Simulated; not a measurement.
# Decaying states in the gap of LiGeN

How good a tunnel barrier is LiGeN, and along which direction does it leak most?

Program: an electronic-structure code. Level of theory: PBE DFT, plane waves, PAW files, in the first sound run; inputs show where later runs differ. Results are calculated unless marked as measured.

## 1. Set-up

It takes space group P6_3mc (No. 186, hexagonal). The conventional cell has a = 3.012 Å, b = 3.012 Å, c = 9.419 Å, α = 90.00°, β = 90.00°, γ = 120.00°. Li has 3 N at 2.18 Å nearest. Ge has 3 N at 2.00 Å nearest. Nearest to N lie 3 Ge at 2.00 Å and 3 Li at 2.18 Å. Farther neighbours and most contacts between anions are not listed.

Structure file:

```cif
data_structure
_symmetry_space_group_name_H-M 'P 1'
_symmetry_Int_Tables_number 1
_cell_length_a 3.0124
_cell_length_b 3.0124
_cell_length_c 9.4195
_cell_angle_alpha 90.000
_cell_angle_beta 90.000
_cell_angle_gamma 120.000
_cell_volume 74.03
loop_
_atom_site_label
_atom_site_type_symbol
_atom_site_fract_x
_atom_site_fract_y
_atom_site_fract_z
_atom_site_occupancy
Li1 Li 0.66667 0.33333 0.74339 1
Li2 Li 0.33333 0.66667 0.24339 1
Ge3 Ge 0.00000 0.00000 0.49802 1
Ge4 Ge 0.00000 0.00000 0.99802 1
N5 N 0.33333 0.66667 0.60322 1
N6 N 0.66667 0.33333 0.10322 1
```

## 2. Band edges

The energy window and the wavevectors of the next steps follow from the band edges, so these are searched first, off the mesh as well.

input.yaml reads:

```yaml
crystal:
  lattice:
    - [3.0124085355, 0.0, 0.0]
    - [-1.5062042677, 2.6088223183, 0.0]
    - [0.0, 0.0, 9.419459]
  atoms:
    - { symbol: Li, position: [0.6666666667, 0.3333333333, 0.743392] }
    - { symbol: Li, position: [0.3333333333, 0.6666666667, 0.243392] }
    - { symbol: Ge, position: [0.0, 0.0, 0.498023] }
    - { symbol: Ge, position: [0.0, 0.0, 0.998023] }
    - { symbol: "N", position: [0.3333333333, 0.6666666667, 0.603223] }
    - { symbol: "N", position: [0.6666666667, 0.3333333333, 0.103223] }
kpoints:
  mp_grid: { grid: [9, 9, 3] }
  band_path: { path: [VBM, CBM], npoints: 30 }
scf:
  occupations: { method: fixed }
hamiltonian:
  xc: pbe
output:
  eigenvalues: true
```

Command:

```
> dft run input.yaml --threads 2 --pin off --max-ram 4096MiB --backend cpu --events-out ev --progress --plain --runs-dir out
```

Numbers of over 12 decimals in the logs are rounded to 6 here.

The program printed:

```text
Engine: dft, aarch64-unknown-linux-gnu
Pseudopotentials: kind: paw
Pseudopotential: Li, paw, valence charge 3, recommended cutoff 420 eV (normal), Li.paw
Pseudopotential: Ge, paw, valence charge 14, recommended cutoff 420 eV (normal), Ge.paw
Pseudopotential: N, paw, valence charge 5, recommended cutoff 420 eV (normal), N.paw
Functional definition: PBE
  parameter kappa = 0.804
  parameter beta = 0.066725
  exchange = pbe_x(kappa = kappa, mu = beta*pi^2/3)
  correlation = pbe_c(beta = beta)
Crystal: 6 atoms, lattice volume = 74.026 Å³
Basis set: ecut = 420 eV, 1399 PW (Γ)
Bands: 28, of which v1, the nominal top of the filled ones, is band 22 counted from 1 (21 counted from 0)
Symmetry: 12 space group operations
Space group: P63mc (ITA 186), of the structure as read, at distance tolerance 4.2e-5 Å
k-points: 24 of 243 (time reversal used)
Non-local potential: Li, projectors of the file, l = 0: 3, l = 1: 2, l = 2: 1
Non-local potential: Ge, projectors of the file, l = 0: 2, l = 1: 2, l = 2: 3, l = 3: 1
Non-local potential: N, projectors of the file, l = 0: 2, l = 1: 2, l = 2: 1
PAW form: soft (Blöchl's): semilocal exchange-correlation on the pseudo side does not see the compensation charge
PAW one-centre angular grid: Li, 110 points (default); XC on 64 Gauss nodes
PAW one-centre angular grid: Ge, 590 points (default); XC on 64 Gauss nodes
PAW one-centre angular grid: N, 110 points (default); XC on 64 Gauss nodes
Initial density: superposition of atomic densities (neutral atoms: chi_scale 0, normalization atom), corrected by the library's trained network
Initial wavefunctions: pseudopotential atomic-orbital guess
Functional: x = pbe(κ = 0.804, μ = 0.219515), c = pbe(β = 0.066725)
SCF iter   1: F=—  HF=-9769.105329 eV  |F-HF|=—  |Δ(HF+E_count)|=         —  Δρ=3.24e-3  dr2=1.04e-2  ethr=1.77e-3  ⟨swp⟩=4.8  Hψ=2391  notcnv=0  defer=96
preconditioner: auto → Resta (q_TF=auto, 2.502 Å⁻¹)  ε∞=2.8  [insulator: Δε(μ)=1.609 eV  Ē_g=20.103 eV  n_scr=24 (ndim 8)  ℏωp=27.3 eV  f_vac=0.000  ε∞_Penn≈2.8]
SCF iter   2: F=—  HF=-9769.102783 eV  |F-HF|=—  |Δ(HF+E_count)|=   2.55e-3  Δρ=1.49e-3  dr2=1.46e-3  ethr=2.37e-5  ⟨swp⟩=2.3  Hψ=1052  notcnv=0  defer=96
SCF iter   3: F=—  HF=-9769.102699 eV  |F-HF|=—  |Δ(HF+E_count)|=   8.35e-5  Δρ=7.02e-4  dr2=3.56e-4  ethr=3.32e-6  ⟨swp⟩=2.1  Hψ=925  notcnv=0  defer=96
SCF iter   4: F=—  HF=-9769.102765 eV  |F-HF|=—  |Δ(HF+E_count)|=   6.54e-5  Δρ=1.31e-4  dr2=8.94e-6  ethr=8.10e-7  ⟨swp⟩=2.0  Hψ=893  notcnv=0  defer=96
SCF iter   5: F=—  HF=-9769.102771 eV  |F-HF|=—  |Δ(HF+E_count)|=   6.53e-6  Δρ=4.25e-5  dr2=1.21e-6  ethr=2.03e-8  ⟨swp⟩=2.0  Hψ=807  notcnv=0  defer=46
SCF iter   6: F=-9769.102772 eV  HF=-9769.102772 eV  |F-HF|=7.37e-9  |Δ(HF+E_count)|=   8.06e-7  Δρ=7.05e-6  dr2=2.46e-8  ethr=2.27e-10  ⟨swp⟩=6.9  Hψ=2759  notcnv=0
SCF 1 converged in 6 iterations: F = -9769.102772 eV  dr2 = 2.46e-8
  greatest PAW one-centre occupation: 1.000 electrons in one spin orbital (limit 2), on the Li atom at site 1 (counted from 0), in its partial waves of l = 0
NSCF: frozen V_eff on 28 k-points
NSCF: frozen V_eff on 28 k-points
[...]
SCF converged after 6 iterations
Free energy (F): -9769.102772 eV
Harris-Foulkes:  -9769.102772 eV  (|F-HF|=7.37e-9)
Internal energy: -9769.102772 eV  (E = F + TS)
E sigma→0 (E₀):  -9769.102772 eV
Fermi energy:    7.602829 eV
--- Per-component energies (eV) ---
  E_band       = -444.261454
  E_kinetic    = 527.719741
  E_local      = -5888.732120  (includes V_loc(G=0)·N_el)
  E_nonlocal   = 862.996354
  E_hartree    = 2526.834887
  E_xc         = -293.965792
  E_vxc        = -311.308028  (∫ρ·V_xc dr)
  E_paw        = -4335.957654  (= ΣΔE_a)
  E_vpaw       = -688.613621  (= ΣTr[D̂ρ^β])
  E_aug_tail   = 0.001004  (compensation charges beyond the density's cutoff)
  E_ewald      = -3167.999191
  E_smearing   = -0.000000  (= −TS)
  E_closure    = -0.000000  (closes the sum)
  Σ components = -9769.102772   (vs F -9769.102772, Δ=0.00e0)
--- Band table (eV; the first three rows and the last of 24) ---
  k-point 0: bands = [... 18 lower, 6.5046, 6.5061, 6.5061, 7.3256, 10.1749, 11.1343, 14.8011, 15.2044, ... 2 higher]
  k-point 1: bands = [... 18 lower, 6.5051, 6.5058, 6.5058, 6.7051, 10.5436, 10.9872, 14.9005, 15.1030, ... 2 higher]
  k-point 2: bands = [... 18 lower, 5.6583, 6.2739, 6.2916, 7.4527, 10.8118, 11.8790, 14.6548, 14.7195, ... 2 higher]
  k-point 23: bands = [... 18 lower, 4.5097, 4.5097, 6.5717, 7.1230, 10.0568, 10.0568, 12.0172, 12.0172, ... 2 higher]
```

It took 46 s on 2 threads of Arm Neoverse N1, shared host; peak memory 0.31 GiB; 50 s of CPU time.

Numbers from this step:

| Item | Value |
| --- | --- |
| free energy | -9769.1028 eV |
| Fermi energy | 7.603 eV |
| gap on the k-mesh | 1.628 eV |
| gap on path | 1.450 eV, by band count; negative where bands overlap |
| direct gap on path | 2.433 eV |
| edge places on path | 0, 0.7414 1/A along the path |

The electronic bands at the labelled points (eV, zero at the Fermi level (highest filled level under fixed occupations); v1 is the highest filled band, c1 the lowest empty one):

```csv
point,v4,v3,v2,v1,c1,c2,c3,c4
VBM,-2.50,-2.48,-1.66,0.02,4.47,4.85,4.96,5.71
halfway,-2.81,-2.76,-1.24,-0.29,2.64,2.96,4.81,5.95
CBM,-2.69,-2.64,-1.13,-0.98,1.47,2.18,5.04,5.14
```

The searched edges give 1.45 eV, under the 1.63 eV of the mesh, which misses an edge.

## 3. Complex bands, plane (001), k-mesh 9×9×3

This step: PBE DFT, plane waves, PAW files; complex bands by layer matching along the plane's normal.

The same crystal is laid in a cell whose first two vectors span the (001) plane (indices of the standard conventional cell, whose axes can be ordered otherwise than in the bulk input). At fixed energy and wavevector in the plane the solver finds all kz, real and complex. A few wavevectors are listed, (0, 0), (-0.5, 0) and (0.151, -0.1458) in units of the plane's reciprocal vectors; the slowest state needn't be among them.

input.yaml reads:

```yaml
crystal:
  lattice:
    - [3.0124085355, 0.0, 0.0]
    - [1.5062042677, 2.6088223183, 0.0]
    - [0.0, 0.0, 9.419459]
  atoms:
    - { symbol: Li, position: [0.6666666667, 0.6666666667, 0.743392] }
    - { symbol: Li, position: [0.3333333333, 0.3333333333, 0.243392] }
    - { symbol: Ge, position: [0.0, 0.0, 0.498023] }
    - { symbol: Ge, position: [0.0, 0.0, 0.998023] }
    - { symbol: "N", position: [0.3333333333, 0.3333333333, 0.603223] }
    - { symbol: "N", position: [0.6666666667, 0.6666666667, 0.103223] }
kpoints:
  mp_grid: { grid: [9, 9, 3] }
scf:
  occupations: { method: fixed }
hamiltonian:
  xc: pbe
output:
  eigenvalues: true
  transmission:
    leads: [[0, 0]]
    kpoints: [[0.0, 0.0], [-0.5, 0.0], [0.151, -0.1458]]
    e_range: [-1.0, 2.45]
    de: 0.09
```

The program printed:

```text
[...]
Crystal: 6 atoms, lattice volume = 74.026 Å³
Basis set: ecut = 420 eV, 1399 PW (Γ)
Bands: 28, of which v1, the nominal top of the filled ones, is band 22 counted from 1 (21 counted from 0)
Symmetry: 12 space group operations
[...]
k-points: 24 of 243 (time reversal used)
[...]
SCF iter   1: F=—  HF=-9769.105327 eV  |F-HF|=—  |Δ(HF+E_count)|=         —  Δρ=3.24e-3  dr2=1.04e-2  ethr=1.77e-3  ⟨swp⟩=4.7  Hψ=2392  notcnv=0  defer=96
[...]
SCF iter   6: F=-9769.102772 eV  HF=-9769.102772 eV  |F-HF|=8.71e-9  |Δ(HF+E_count)|=   8.12e-7  Δρ=7.17e-6  dr2=2.54e-8  ethr=2.27e-10  ⟨swp⟩=6.9  Hψ=2749  notcnv=0
SCF 1 converged in 6 iterations: F = -9769.102772 eV  dr2 = 2.54e-8
[...]
transmission: 12 of 36 steps passed
transmission: 24 of 36 steps passed
transmission: 36 of 36 steps passed
SCF converged after 6 iterations
Free energy (F): -9769.102772 eV
[...]
Internal energy: -9769.102772 eV  (E = F + TS)
E sigma→0 (E₀):  -9769.102772 eV
Fermi energy:    7.602828 eV
[...]
--- Band table (eV; the first three rows and the last of 24) ---
  k-point 0: bands = [... 18 lower, 6.5046, 6.5061, 6.5061, 7.3256, 10.1749, 11.1343, 14.8011, 15.2044, ... 2 higher]
  k-point 1: bands = [... 18 lower, 6.5051, 6.5058, 6.5058, 6.7051, 10.5436, 10.9872, 14.9005, 15.1030, ... 2 higher]
  k-point 2: bands = [... 18 lower, 5.6583, 6.2739, 6.2916, 7.4527, 10.8118, 11.8790, 14.6548, 14.7195, ... 2 higher]
  k-point 23: bands = [... 18 lower, 4.5097, 4.5097, 6.5717, 7.1230, 10.0568, 10.0568, 12.0172, 12.0172, ... 2 higher]
--- Transmission ---
  basis      : 73 plane waves across, 12 finite elements along
  points     : 3, as listed
  energies   : 39 from -1.000000 to 2.420000 eV about the Fermi level, 0.090000 eV apart; the leads are filled to 0.813767 eV, and channels, transmission and decay are at 0.800000 eV
  crystal 0  : Ge2N2Li2, at the sites [0, 0], period 9.4195 Å: whole cells are its period
    offset         : up to 0.0000 Å between an atom of the period and one for which it stands
    channels       : 0.000000e0 a spin
    conductance    : none, the energies end too early or step too widely for 300 K: set another output.transmission.e_range or a lower de, or, where they end at an eighth of basis.ecutwfc, a higher one
    slowest decay  : 0.2114 /Å at (0.0000, 0.0000)
```

Run time: 21 s. Hardware: 2 threads; peak memory 0.34 GiB; 20 s of CPU time.

Numbers from this step:

| Item | Value |
| --- | --- |
| level to which the leads are filled | 0.8138 eV from the Fermi level |
| decay constant at the filling level, zone centre | 0.2114 Å⁻¹ |
| decay constant at the filling level, slowest listed point | 0.2114 Å⁻¹ |

K parallel (0, 0); values up to 1.5 1/Å, a degenerate pair printed once or twice; energies at which all values exceed this have no row. Im kz of the slowest decaying states against energy, zero at the highest filled level on the SCF mesh:

```csv
energy (eV),decay 1 (Å⁻¹),decay 2 (Å⁻¹),decay 3 (Å⁻¹)
-1.00,1.22,-,-
-0.82,1.32,-,-
-0.64,1.36,-,-
-0.55,1.37,-,-
-0.37,1.39,-,-
-0.19,0.0739,1.40,-
-0.01,0.125,1.40,-
0.17,0.156,1.41,-
0.26,0.168,1.41,-
0.44,0.187,1.41,-
0.62,0.201,1.41,1.50
0.80,0.211,1.41,1.48
0.98,0.218,1.40,1.45
1.16,0.222,1.40,1.43
1.25,0.223,1.39,1.42
1.43,0.222,1.39,1.39
1.61,0.217,1.36,1.38
1.79,0.209,1.34,1.38
1.97,0.195,1.31,1.37
2.06,0.186,1.29,1.36
2.24,0.159,1.26,1.36
2.42,0.115,1.23,1.35
```

K parallel (-0.5, 0); values up to 1.5 1/Å, a degenerate pair printed once or twice; energies at which all values exceed this have no row. The Im kz of the slowest decaying states by energy, zero at the highest filled level on the SCF mesh:

```csv
energy (eV),decay 1 (Å⁻¹),decay 2 (Å⁻¹),decay 3 (Å⁻¹),decay 4 (Å⁻¹)
-1.00,0.248,0.921,1.39,-
-0.82,0.219,0.309,0.930,1.37
-0.64,0.284,0.336,0.937,1.36
-0.46,0.322,0.351,0.942,1.34
-0.28,0.347,0.357,0.945,1.33
-0.10,0.357,0.365,0.947,1.31
-0.01,0.356,0.371,0.947,1.30
0.17,0.349,0.382,0.947,1.29
0.35,0.339,0.389,0.946,1.27
0.53,0.323,0.393,0.944,1.25
0.71,0.303,0.395,0.942,1.23
0.89,0.276,0.395,0.938,1.22
1.07,0.239,0.392,0.934,1.20
1.25,0.186,0.388,0.929,1.18
1.43,0.0831,0.380,0.923,1.16
1.52,0.375,0.920,1.15,-
1.70,0.363,0.913,1.13,-
1.88,0.344,0.906,1.10,-
2.06,0.313,0.898,1.08,-
2.24,0.216,0.889,1.06,-
2.42,0.278,0.880,1.03,-
```

K parallel (0.151, -0.1458); values up to 1.5 1/Å, a degenerate pair printed once or twice; energies at which all values exceed this have no row. The Im kz of the slowest decaying states by energy, zero at the highest filled level on the SCF mesh:

```csv
energy (eV),decay 1 (Å⁻¹),decay 2 (Å⁻¹),decay 3 (Å⁻¹),decay 4 (Å⁻¹)
-1.00,0.856,1.12,-,-
-0.82,0.856,1.13,-,-
-0.64,0.853,1.12,-,-
-0.46,0.850,1.12,-,-
-0.28,0.844,1.12,-,-
-0.10,0.838,1.11,-,-
-0.01,0.834,1.11,-,-
0.17,0.123,0.826,1.10,-
0.35,0.178,0.817,1.10,-
0.53,0.217,0.807,1.09,-
0.71,0.246,0.797,1.08,-
0.89,0.271,0.785,1.07,-
1.07,0.291,0.772,1.06,-
1.25,0.308,0.758,1.05,-
1.43,0.323,0.743,1.04,-
1.52,0.330,0.735,1.03,-
1.70,0.342,0.719,1.02,-
1.88,0.352,0.701,1.00,1.49
2.06,0.361,0.682,0.987,1.47
2.24,0.368,0.662,0.972,1.46
2.42,0.375,0.639,0.956,1.44
```

At the listed wavevectors the last open channel is at -0.01 eV and the next at +1.52 eV on the grid. At +0.80 eV, the grid energy nearest the filling level (the middle of the gap on the SCF mesh), the slowest state at the listed wavevectors decays with κ = 0.211 Å⁻¹, its amplitude falling by e over 4.7 Å. Through 1 nm of this crystal that state's transmission falls by exp(−2 × 0.211 Å⁻¹ × 10 Å) = 0.015.

## 4. Decay over the two-dimensional zone

The listed points could miss the slowest state, so one energy near mid-gap is solved on a mesh of 24×24.

Edit input.yaml of step 3 so:

```diff
@@ -20,6 +20,2 @@
   eigenvalues: true
-  transmission:
-    leads: [[0, 0]]
-    kpoints: [[0.0, 0.0], [-0.5, 0.0], [0.151, -0.1458]]
-    e_range: [-1.0, 2.45]
-    de: 0.09
+  transmission: { leads: [[0, 0]], kmesh: [24, 24], e_range: [0.73, 0.74], de: 0.05 }
```

The program printed:

```text
[...]
Crystal: 6 atoms, lattice volume = 74.026 Å³
Basis set: ecut = 420 eV, 1399 PW (Γ)
Bands: 28, of which v1, the nominal top of the filled ones, is band 22 counted from 1 (21 counted from 0)
Symmetry: 12 space group operations
[...]
k-points: 24 of 243 (time reversal used)
[...]
SCF iter   1: F=—  HF=-9769.105327 eV  |F-HF|=—  |Δ(HF+E_count)|=         —  Δρ=3.24e-3  dr2=1.04e-2  ethr=1.77e-3  ⟨swp⟩=4.7  Hψ=2392  notcnv=0  defer=96
[...]
SCF iter   6: F=-9769.102772 eV  HF=-9769.102772 eV  |F-HF|=8.71e-9  |Δ(HF+E_count)|=   8.12e-7  Δρ=7.17e-6  dr2=2.54e-8  ethr=2.27e-10  ⟨swp⟩=6.9  Hψ=2749  notcnv=0
SCF 1 converged in 6 iterations: F = -9769.102772 eV  dr2 = 2.54e-8
[...]
transmission: 96 of 732 steps passed
transmission: 192 of 732 steps passed
[...]
transmission: 732 of 732 steps passed
SCF converged after 6 iterations
Free energy (F): -9769.102772 eV
[...]
Internal energy: -9769.102772 eV  (E = F + TS)
E sigma→0 (E₀):  -9769.102772 eV
Fermi energy:    7.602828 eV
[...]
--- Band table (eV; the first three rows and the last of 24) ---
  k-point 0: bands = [... 18 lower, 6.5046, 6.5061, 6.5061, 7.3256, 10.1749, 11.1343, 14.8011, 15.2044, ... 2 higher]
  k-point 1: bands = [... 18 lower, 6.5051, 6.5058, 6.5058, 6.7051, 10.5436, 10.9872, 14.9005, 15.1030, ... 2 higher]
  k-point 2: bands = [... 18 lower, 5.6583, 6.2739, 6.2916, 7.4527, 10.8118, 11.8790, 14.6548, 14.7195, ... 2 higher]
  k-point 23: bands = [... 18 lower, 4.5097, 4.5097, 6.5717, 7.1230, 10.0568, 10.0568, 12.0172, 12.0172, ... 2 higher]
--- Transmission ---
  basis      : 73 plane waves across, 12 finite elements along
  points     : 61, standing for a mesh of 24 x 24
  energies   : 1 from 0.730000 to 0.730000 eV about the Fermi level; the leads are filled to 0.813767 eV, and channels, transmission and decay are at 0.730000 eV
  crystal 0  : Ge2N2Li2, at the sites [0, 0], period 9.4195 Å: whole cells are its period
[...]
channels       : 0.000000e0 a spin
    conductance    : none, crystal 0 has no channel at the energies, or these end too early or step too widely for 300 K: set another output.transmission.e_range or a lower de, or, where they end at an eighth of basis.ecutwfc, a higher one
    slowest decay  : 0.2078 /Å at (0.0000, 0.0000)
```

Run time: 32 s. Hardware: 2 threads; peak memory 0.35 GiB.

This step gave:

| Quantity | Value |
| --- | --- |
| least decay constant on the mesh | 0.2078 Å⁻¹ |

Slowest decay constant (1/Å; 0 where a channel is open) over k1 and k2. At 0.7300 eV from the Fermi level.

Ten even steps from '0' (0.208) to '9' (0.465):
```
446678876644566788887665
666689866666667899987666
666433466666789766798766
778323877778643323346877
889339888894211111124988
888488889731100000113798
876678896310000000013698
766678962100000000012698
666678731000000000013787
646679310000000000013976
446684100000000000014866
356762100000000000126765
466841000000000000148664
667931000000000001397664
678731000000000013787666
789621000000000126987666
889631000000001369887667
889731100000113798888488
888942111111249888893398
777864332334687777832387
666789766798766666433466
666678999876666666898666
456678888766544667887664
346678887664346678887664
```
Columns: k1 (b1) from -0.5 to 0.458; rows upwards: k2 (b2) from -0.5 to 0.458.

The least value on the mesh is 0.208 Å⁻¹ at +0.73 eV. At that energy the listed points give about 0.208 Å⁻¹ by interpolation, so the mesh holds no clearly slower state.

(Continued in part 2 of 2.)

[Logs are printed without paths, hosts, clocks, repeated set-up lines and the standing remarks that a program may print on its own settings, such as how far it seeks lower states.]

[Hosts, paths, dates, database ids (printed as entryN), source tags and the programs' standing remarks are cut or masked in the printed files.]
